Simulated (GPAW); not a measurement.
# Y L₃-edge XANES of Y on a Zr site in ZrB2, part 2 of 3

What would an atomic-resolution core-loss or X-ray measurement see at and around this defect? System: Y on a Zr site in ZrB2.

GPAW 26.7.0; X-ray absorption from dipole matrix elements to empty bands, plane-wave PAW PBE.

So far. Step 3 (The field without a hole): The mesh shows no gap, so the system is treated as a metal and the core electron is put at the Fermi level (neutral cell).

**5. Spectrum with XCH, Y atom 1**

The holes are 6.3 Å apart. In GPAW the data set carries the hole's charge, so charge=0 means a charged cell and charge=-1 a neutral one. The excited electron is kept in the cell, where it fills the lowest empty states and screens the hole. After the field has converged, empty bands are computed with the density fixed and the dipole matrix elements are summed.

The absorber has 12 B at 2.57 Å (12-fold; the defect atom itself).

The input, xas.py:

```python
import numpy as np
from ase import Atoms
from ase.parallel import parprint, paropen
from gpaw import GPAW, PW, FermiDirac, Mixer, MixerDif, setup_paths
from gpaw.test import gen
setup_paths.insert(0, '.')
gen('Y', name='fch2p', xcname='PBE', corehole=(2, 1, 1), write_xml=True)
from gpaw.mpi import world
world.barrier()

atoms = Atoms('YZr7B16',
    cell=[[6.34, 0, 0],
     [-3.17, 5.49060106, 0],
     [0, 0, 7.066]],
    scaled_positions=[[0, 0, 0],
     [0, 0, 0.5],
     [0, 0.5, 0],
     [0.5, 0, 0],
     [0, 0.5, 0.5],
     [0.5, 0, 0.5],
     [0.5, 0.5, 0],
     [0.5, 0.5, 0.5],
     [0.3357879, 0.1678939, 0.2535435],
     [0.3357879, 0.1678939, 0.7464565],
     [0.3333333, 0.6666667, 0.2517342],
     [0.832106, 0.167894, 0.2535435],
     [0.3333333, 0.6666667, 0.7482658],
     [0.832106, 0.167894, 0.7464565],
     [0.8321061, 0.6642121, 0.2535435],
     [0.8321061, 0.6642121, 0.7464565],
     [0.1678939, 0.3357879, 0.2535435],
     [0.1678939, 0.3357879, 0.7464565],
     [0.167894, 0.832106, 0.2535435],
     [0.6666667, 0.3333333, 0.2517342],
     [0.167894, 0.832106, 0.7464565],
     [0.6666667, 0.3333333, 0.7482658],
     [0.6642121, 0.8321061, 0.2535435],
     [0.6642121, 0.8321061, 0.7464565]],
    magmoms=[0.5, 0.0, 0.0, 0.0, 0.0, 0.0, 0.0, 0.0, 0.0, 0.0, 0.0, 0.0, 0.0, 0.0, 0.0, 0.0, 0.0, 0.0, 0.0, 0.0, 0.0, 0.0, 0.0, 0.0],
    pbc=True)
atoms.calc = calc = GPAW(legacy_gpaw=True, mode=PW(400), xc='PBE', setups={0: 'fch2p'},
    kpts={'size': (4, 4, 3), 'gamma': True}, occupations=FermiDirac(0.1),
    charge=-1, mixer=MixerDif(0.05, 8, 50), maxiter=150,
    convergence={'density': 0.0001}, txt='scf.txt')
energy = atoms.get_potential_energy() + calc.get_reference_energy()
ef = calc.get_fermi_level()
out = dict(energy=energy, fermi=ef, forces=atoms.get_forces().tolist(), magmoms=atoms.get_magnetic_moments().tolist())
parprint(f'all-electron energy {energy:.4f} eV, Fermi level {ef:.4f} eV')
ev = np.array([[calc.get_eigenvalues(k, s) for k in range(len(calc.get_ibz_k_points()))] for s in range(calc.get_number_of_spins())])
out['homo'], out['lumo'], out['counts'] = ev[ev < ef].max(), ev[ev > ef].min(), sorted(set((ev < ef).sum((0, 2)).tolist()))
out['filled'] = (ev[:, 0] < ef).sum(1).tolist()

from ase.units import Ha
from gpaw.xas import dipole_matrix_elements
nb = int(calc.get_number_of_electrons() / 2) + 156
top, nb = nb, nb + 8 + nb // 12
nscf = calc.fixed_density(kpts={'size': (5, 5, 4), 'gamma': True}, nbands=nb,
    convergence={'bands': top, 'eigenstates': 1e-5}, maxiter=60, txt='nscf.txt')
cell = atoms.cell.array
ops = [cell.T @ U.T @ np.linalg.inv(cell.T) for U in nscf.wfs.kd.symmetry.op_scc]
E = np.arange(-6, 28, 0.1)
fwhm = np.interp(E, [4, 25], [1.5, 3.5])
Y, X, zero, highest = 0, 0, 1e9, 1e9
for spin in range(nscf.get_number_of_spins()):
    wfs = nscf.wfs
    A = dipole_matrix_elements(wfs.setups[0])
    eps = np.zeros((wfs.kd.nibzkpts, nb))
    d = np.zeros((3, A.shape[1], wfs.kd.nibzkpts, nb), complex)
    for kpt in wfs.kpt_u:
        if kpt.s == spin and 0 in kpt.P_ani:
            eps[kpt.k] = kpt.eps_n * Ha
            d[:, :, kpt.k] = (kpt.weight * wfs.nspins / 2) ** 0.5 * np.inner(A, kpt.P_ani[0])
    world.sum(eps)
    world.sum(d)
    T = np.einsum('amkn,bmkn->abkn', d, d.conj()).real
    T = sum(np.einsum('ai,ijkn,bj->abkn', R, T, R) for R in ops) / len(ops)
    empty = eps > ef
    zero, highest = min(zero, eps[empty].min()), min(highest, eps[:, top - 1].min())
    lines = [(eps, T, empty)] if spin == 0 else lines + [(eps, T, empty)]
for eps, T, empty in lines:
    f = np.einsum('aakn->akn', T).reshape(3, -1)
    x = eps.ravel() - zero
    w = np.interp(x, E, fwhm) / 2.35482
    g = np.exp(-0.5 * ((E[:, None] - x) / w) ** 2) / (w * (2 * np.pi) ** 0.5)
    Y = Y + (f * empty.ravel()) @ g.T
    X = X + (f * ~empty.ravel()) @ g.T
out.update(E=E.round(2).tolist(), xas=Y.tolist(), xes=X.tolist(), zero=zero, valid=highest - zero, nk=len(eps), nb=nb)
for i in range(0, len(E), 10):
    parprint(f'{E[i]:7.2f}', *(f'{v:10.3e}' for v in Y[:, i]))
import json
with paropen('out.json', 'w') as f:
    json.dump(out, f)
```

The run is started by

```
$ OMP_NUM_THREADS=1 mpirun -n 4 gpaw python xas.py
```

Numbers of over 12 decimals in the logs are rounded to 6 here.

Output:

```text
Input parameters:
  charge: -1
  convergence: {density: 0.0001}
  kpts: {gamma: True,
         size: (4, 4, 3)}
  maxiter: 150
  mixer: {backend: pulay,
          beta: 0.05,
          method: difference,
          nmaxold: 8,
          weight: 50}
  mode: {ecut: 400.0,
         name: pw}
  occupations: {fixmagmom: False,
                name: fermi-dirac,
                width: 0.1}
  setups: {0: fch2p}
  xc: PBE

Initialize ...

[... PAW data sets ...]

Reference energy: -785952.149009  # eV

Spin-polarized calculation.
Initial magnetic moment: 0.500000

[... convergence settings ...]
Symmetries present (total): 8
  [... symmetry matrices ...]

48 k-points: 4 x 4 x 3 Monkhorst-Pack grid + [1/8,1/8,0.000000]
14 k-points in the irreducible part of the Brillouin zone
       k-points in crystal coordinates                weights
   0:     0.00000000    0.00000000    0.00000000          1/48
   1:     0.00000000    0.00000000    0.33333333          2/48
   2:     0.25000000   -0.25000000    0.00000000          2/48
   3:     0.25000000   -0.25000000    0.33333333          4/48
   4:     0.25000000    0.00000000    0.00000000          4/48
   5:     0.25000000    0.00000000    0.33333333          8/48
   6:     0.25000000    0.25000000    0.00000000          2/48
   7:     0.25000000    0.25000000    0.33333333          4/48
   8:     0.50000000    0.00000000    0.00000000          2/48
   9:     0.50000000    0.00000000    0.33333333          4/48
          ...
  13:     0.50000000    0.50000000    0.33333333          2/48

Wave functions: Plane wave expansion
  Cutoff energy: 400.000 eV
  Number of coefficients (min, max): 4445, 4517
  Pulay-stress correction: 0.000000 eV/Ang^3 (de/decut=0.000000)
  Using FFTW library
  Wavefunction extrapolation:
    Improved wavefunction reuse through dual PAW basis

Occupation numbers: Fermi-Dirac:
  width: 0.1000  # eV

Eigensolver
   Davidson(niter=2)

Densities:
  Coarse grid: 30*30*35 grid
  Fine grid: 60*60*70 grid
  Total Charge: 0.000000

Density mixing:
  Method: difference
  Backend: pulay
  Linear mixing parameter: 0.05
  old densities: 8
  Width of damping distribution: 1.1
  Damping of long wavelength oscillations: 50

[... Hamiltonian set-up ...]
Number of atoms: 24
Number of atomic orbitals: 168
Number of bands in calculation: 91
Number of valence electrons: 144
Bands to converge: occupied

... initialized

Initializing position-dependent things.

Density initialized from atomic densities
Creating initial wave functions:
  91 bands from LCAO basis set

          B  B   B   B
            B       B
               B       B
         Zr     Zr
          BZrB   B ZrB
            B       B
               B       B
         Zr     Zr
           Y       Zr

Atomic positions and initial magnetic moments

Positions:
   0 Y      0.000000    0.000000    0.000000    ( 0.0000,  0.0000,  0.5000)
   1 Zr     0.000000    0.000000    3.533000    ( 0.0000,  0.0000,  0.0000)
   2 Zr    -1.585000    2.745301    0.000000    ( 0.0000,  0.0000,  0.0000)
   3 Zr     3.170000    0.000000    0.000000    ( 0.0000,  0.0000,  0.0000)
   4 Zr    -1.585000    2.745301    3.533000    ( 0.0000,  0.0000,  0.0000)
   5 Zr     3.170000    0.000000    3.533000    ( 0.0000,  0.0000,  0.0000)
   6 Zr     1.585000    2.745301    0.000000    ( 0.0000,  0.0000,  0.0000)
[...]
21 B      3.170000    1.830200    5.287246    ( 0.0000,  0.0000,  0.0000)
  22 B      1.573328    4.568763    1.791538    ( 0.0000,  0.0000,  0.0000)
  23 B      1.573328    4.568763    5.274462    ( 0.0000,  0.0000,  0.0000)

Unit cell:
           periodic     x           y           z      points  spacing
  1. axis:    yes    6.340000    0.000000    0.000000    30     0.1830
  2. axis:    yes   -3.170000    5.490601    0.000000    30     0.1830
[...]
3 Zr ( 0.000000,  0.000000,  0.000833)
   4 Zr ( 0.000000,  0.000000,  0.000614)
   5 Zr ( 0.000000,  0.000000,  0.000614)
   6 Zr ( 0.000000,  0.000000,  0.000833)
   7 Zr ( 0.000000,  0.000000,  0.000614)
   8 B  ( 0.000000,  0.000000,  0.000197)
   9 B  ( 0.000000,  0.000000,  0.000197)
  10 B  ( 0.000000,  0.000000,  0.000034)
  11 B  ( 0.000000,  0.000000,  0.000197)
  12 B  ( 0.000000,  0.000000,  0.000034)
  13 B  ( 0.000000,  0.000000,  0.000197)
  14 B  ( 0.000000,  0.000000,  0.000197)
[...]
21 B  ( 0.000000,  0.000000,  0.000034)
  22 B  ( 0.000000,  0.000000,  0.000197)
  23 B  ( 0.000000,  0.000000,  0.000197)

Energy contributions relative to reference atoms: (reference = -785952.149009)

Kinetic:       +161.142092
Potential:     -151.411748
External:        +0.000000
XC:            -212.154465
Entropy (-ST):   -0.073220
Local:           +1.231075
SIC:             +0.000000
--------------------------
Free energy:   -201.266266
Extrapolated:  -201.229656

Spin contamination: 0.017423 electrons
Showing only first 2 kpts
                      Up                     Down
 Kpt  Band  Eigenvalues  Occupancy  Eigenvalues  Occupancy
  0    70     10.98409    0.99997     10.98496    0.99997
  0    71     12.27521    0.07040     12.26970    0.07409
  0    72     12.27521    0.07040     12.26970    0.07409
  0    73     12.72048    0.00088     12.71146    0.00096

  1    70     11.18325    0.99976     11.17839    0.99977
  1    71     12.70851    0.00099     12.70291    0.00105
  1    72     12.70851    0.00099     12.70292    0.00105
  1    73     12.84706    0.00025     12.84125    0.00026

Fermi level: 12.01715

No gap
No difference between direct/indirect transitions

Forces in eV/Ang:
  0 Y     0.00000    0.00000    0.00000
  1 Zr    0.00000    0.00000    0.00000
  2 Zr    0.00000    0.00000    0.00000
  3 Zr    0.00000    0.00000    0.00000
  4 Zr   -0.00000    0.00000    0.00000
  5 Zr    0.00000    0.00000    0.00000
  6 Zr    0.00000    0.00000    0.00000
[...]
21 B    -0.00001    0.00000    0.07906
 22 B     0.22296    0.12872   -0.25461
 23 B     0.22296    0.12872    0.25461
Scalar-relativistic atomic PBE calculation for Y (Yttrium, Z=39)
Core hole in 2p state (2p occupation: 5.0)
750 radial gridpoints.
|------------------------------------------------|
|------------------------------------------------|
[... the atom generator's iteration count ...]

Energy contributions:
-------------------------
Kinetic:    +3395.106663
XC:          -105.409055
Potential:  -6596.597051
-------------------------
Total:      -3306.899443

state      eigenvalue         ekin         rmax
-----------------------------------------------
1s^2.0 :  -624.964237   787.822176        0.025
2s^2.0 :   -88.207631   160.127938        0.140
2p^5.0 :   -79.302866   154.800139        0.112
3s^2.0 :   -14.861469    41.697367        0.415
3p^6.0 :   -11.865762    38.672036        0.407
3d^10.0:    -6.893863    34.276892        0.348
4s^2.0 :    -2.317272     8.859436        1.091
4p^6.0 :    -1.535347     7.146531        1.185
4d^1.0 :    -0.458758     3.595861        1.521
5s^2.0 :    -0.401212     1.407973        2.957
5p^0.0 :    -0.258444     0.960266        3.552
-----------------------------------------------
(units: Bohr and Hartree)

Generating PAW setup
Kinetic energy of the core from tauc = 3384.474848
Cutoffs:
rc(s)=2.510
rc(p)=2.490
rc(d)=2.430
rc(vbar)=2.450
rc(comp)=2.410
rc(nct)=2.510

Kinetic energy of the core states: 3328.096797
Charge: 1.0
Core electrons: 27.0
Valence electrons: 11.0
Pseudo-core charge: 0.001443
Shape function alpha=1.722
Pseudo-electron charge 6.513155
state    eigenvalue         norm
--------------------------------
4s(2) :    -2.317272     0.579607
5s(2) :    -0.401212     0.964251
4p(6) :    -1.535347     0.449424
5p(0) :    -0.258444     0.959254
4d(1) :    -0.458758     0.727451
*d    :     0.541242
--------------------------------

Diagonalizing with gridspacing h=0.050

state   all-electron     PAW
-------------------------------
4s:      -2.317272    -2.317731
4p:      -1.535347    -1.536016
4d:      -0.458758    -0.459275
*f:                   -0.037818
-------------------------------
all-electron energy -786153.3787 eV, Fermi level 12.0171 eV
  -6.00  6.534e-26  6.534e-26  3.109e-26
  -5.00  5.343e-20  5.343e-20  2.643e-20
  -4.00  3.757e-15  3.757e-15  1.962e-15
  -3.00  2.318e-11  2.318e-11  1.330e-11
  -2.00  1.346e-08  1.346e-08  9.240e-09
  -1.00  9.075e-07  9.075e-07  8.114e-07
  -0.00  1.081e-05  1.081e-05  1.155e-05
[...]
25.00  2.370e-05  2.370e-05  1.912e-05
  26.00  2.498e-05  2.498e-05  2.047e-05
  27.00  2.559e-05  2.559e-05  2.462e-05
[key lines of the parts left out:]
Converged after 21 iterations.
Dipole moment: (-0.000000, -0.000000, -0.000000) |e|*Ang
```

The job ended after 14 min (4 MPI ranks of Arm Neoverse V1, shared host; peak memory 0.91 GiB; 54 min of CPU time).

The Y L₃ spectrum, Y atom 1, excited-electron core hole (neutral cell) (energy from the lowest empty level; intensity scaled to a mean of 1 over the first 20 eV):

```tsv
E (eV)	isotropic	ε ∥ x	ε ∥ z
-2.0	0.00	0.00	0.00
-1.5	0.00	0.00	0.00
-1.0	0.02	0.02	0.02
-0.5	0.09	0.09	0.09
0.0	0.26	0.26	0.28
0.5	0.55	0.54	0.59
1.0	0.89	0.86	0.93
1.5	1.19	1.16	1.25
2.0	1.46	1.41	1.55
2.5	1.72	1.67	1.82
3.0	2.04	2.00	2.12
3.5	2.43	2.42	2.45
4.0	2.71	2.75	2.61
4.5	2.66	2.74	2.49
5.0	2.36	2.41	2.25
5.5	2.03	1.99	2.10
6.0	1.81	1.70	2.01
6.5	1.63	1.55	1.80
7.0	1.43	1.42	1.47
7.5	1.24	1.28	1.16
8.0	1.08	1.14	0.95
8.5	0.94	0.99	0.84
9.0	0.83	0.85	0.80
9.5	0.78	0.77	0.82
10.0	0.78	0.74	0.86
10.5	0.77	0.72	0.87
11.0	0.72	0.68	0.82
11.5	0.64	0.61	0.71
12.0	0.55	0.53	0.58
12.5	0.47	0.48	0.46
13.0	0.41	0.44	0.36
13.5	0.37	0.41	0.30
14.0	0.35	0.38	0.27
14.5	0.33	0.37	0.26
15.0	0.33	0.36	0.27
15.5	0.34	0.37	0.28
16.0	0.36	0.39	0.31
16.5	0.39	0.41	0.34
17.0	0.42	0.44	0.39
17.5	0.45	0.46	0.43
18.0	0.47	0.47	0.46
18.5	0.48	0.48	0.48
19.0	0.48	0.48	0.48
19.5	0.48	0.48	0.47
20.0	0.47	0.49	0.45
20.5	0.47	0.48	0.44
21.0	0.47	0.48	0.43
21.5	0.46	0.48	0.43
22.0	0.47	0.48	0.44
22.5	0.48	0.49	0.45
23.0	0.49	0.50	0.46
23.5	0.50	0.52	0.46
24.0	0.51	0.54	0.46
24.5	0.52	0.55	0.46
25.0	0.53	0.57	0.46
25.5	0.54	0.58	0.47
26.0	0.56	0.60	0.49
26.5	0.58	0.61	0.53
```

Main maxima below 26 eV (height): 4.2 eV (2.73). At an L edge the dipole rule selects empty d (and weakly s) states on the absorber, and the strong line at the onset measures the empty part of its d band.

The energy difference (zero at 2091 eV) isn't read as a photon energy: for so heavy an absorber the terms left out (core spin–orbit splitting, the hole's spin, the functional's error) amount to tens of eV or more.

**6. Cell without a hole, the energy reference**

The absorbing element, whose data set is made anew, changes for the next run, so it gets a reference energy of its own.

The input, scf.py:

```python
import numpy as np
from ase import Atoms
from ase.parallel import parprint, paropen
from gpaw import GPAW, PW, FermiDirac, Mixer, MixerDif, setup_paths
from gpaw.test import gen
setup_paths.insert(0, '.')
gen('B', name='nch1s', xcname='PBE', corehole=(1, 0, 0), write_xml=True)
from gpaw.mpi import world
world.barrier()

atoms = Atoms('YZr7B16',
    cell=[[6.34, 0, 0],
     [-3.17, 5.49060106, 0],
     [0, 0, 7.066]],
    scaled_positions=[[0, 0, 0],
     [0, 0, 0.5],
     [0, 0.5, 0],
     [0.5, 0, 0],
     [0, 0.5, 0.5],
     [0.5, 0, 0.5],
     [0.5, 0.5, 0],
     [0.5, 0.5, 0.5],
     [0.3357879, 0.1678939, 0.2535435],
     [0.3357879, 0.1678939, 0.7464565],
     [0.3333333, 0.6666667, 0.2517342],
     [0.832106, 0.167894, 0.2535435],
     [0.3333333, 0.6666667, 0.7482658],
     [0.832106, 0.167894, 0.7464565],
     [0.8321061, 0.6642121, 0.2535435],
     [0.8321061, 0.6642121, 0.7464565],
     [0.1678939, 0.3357879, 0.2535435],
     [0.1678939, 0.3357879, 0.7464565],
     [0.167894, 0.832106, 0.2535435],
     [0.6666667, 0.3333333, 0.2517342],
     [0.167894, 0.832106, 0.7464565],
     [0.6666667, 0.3333333, 0.7482658],
     [0.6642121, 0.8321061, 0.2535435],
     [0.6642121, 0.8321061, 0.7464565]],
    magmoms=[0.5, 0.0, 0.0, 0.0, 0.0, 0.0, 0.0, 0.0, 0.0, 0.0, 0.0, 0.0, 0.0, 0.0, 0.0, 0.0, 0.0, 0.0, 0.0, 0.0, 0.0, 0.0, 0.0, 0.0],
    pbc=True)
atoms.calc = calc = GPAW(legacy_gpaw=True, mode=PW(400), xc='PBE', setups={11: 'nch1s'},
    kpts={'size': (4, 4, 3), 'gamma': True}, occupations=FermiDirac(0.1),
    charge=0, mixer=MixerDif(0.05, 8, 50), maxiter=150,
    convergence={'density': 0.0001}, txt='scf.txt')
energy = atoms.get_potential_energy() + calc.get_reference_energy()
ef = calc.get_fermi_level()
out = dict(energy=energy, fermi=ef, forces=atoms.get_forces().tolist(), magmoms=atoms.get_magnetic_moments().tolist())
parprint(f'all-electron energy {energy:.4f} eV, Fermi level {ef:.4f} eV')
ev = np.array([[calc.get_eigenvalues(k, s) for k in range(len(calc.get_ibz_k_points()))] for s in range(calc.get_number_of_spins())])
out['homo'], out['lumo'], out['counts'] = ev[ev < ef].max(), ev[ev > ef].min(), sorted(set((ev < ef).sum((0, 2)).tolist()))
out['filled'] = (ev[:, 0] < ef).sum(1).tolist()
import json
with paropen('out.json', 'w') as f:
    json.dump(out, f)
```

The run is started by

```
$ OMP_NUM_THREADS=1 mpirun -n 4 gpaw python scf.py
```

Output:

```text
Input parameters:
  convergence: {density: 0.0001}
  kpts: {gamma: True,
         size: (4, 4, 3)}
  maxiter: 150
  mixer: {backend: pulay,
          beta: 0.05,
          method: difference,
          nmaxold: 8,
          weight: 50}
  mode: {ecut: 400.0,
         name: pw}
  occupations: {fixmagmom: False,
                name: fermi-dirac,
                width: 0.1}
  setups: {11: nch1s}
  xc: PBE

Initialize ...

[...]
2s(2) :    -0.347030     1.005232
*s    :     0.652970
2p(1) :    -0.132526     0.982729
*p    :     0.867474
*d    :     0.000000
--------------------------------

Diagonalizing with gridspacing h=0.050

state   all-electron     PAW
-------------------------------
2s:      -0.347030    -0.347449
2p:      -0.132526    -0.132867
*d:                    0.040435
*f:                    0.071313
-------------------------------
all-electron energy -788244.5467 eV, Fermi level 11.4951 eV
[key lines of the parts left out:]
Converged after 23 iterations.
Dipole moment: (0.000000, -0.000000, -0.000000) |e|*Ang
Free energy:   -186.356732
Fermi level: 11.49506
```

Wall time 4.2 min (4 MPI ranks); peak memory 0.53 GiB.

Reference energy: -788244.547 eV with the cores included.

[end of part 2 of 3]

[Banner, clock and machine lines of the logs are left out without a mark of their own.]

[Logs are printed without paths, hosts, clocks, repeated set-up lines and the standing remarks that a program may print on its own settings, such as how far it seeks lower states.]

[Hosts, paths, dates, database ids (printed as entryN), source tags and the programs' standing remarks are cut or masked in the printed files.]

[Lists of maxima count a maximum above −3 eV only where it reaches 4 % of the highest in the window and stands out from its surroundings by 2 % of it (1.5 % where it reaches 55 %); shoulders and weaker maxima are passed over, and of the rest the first, up to two pre-edge ones and the few strongest are named.]
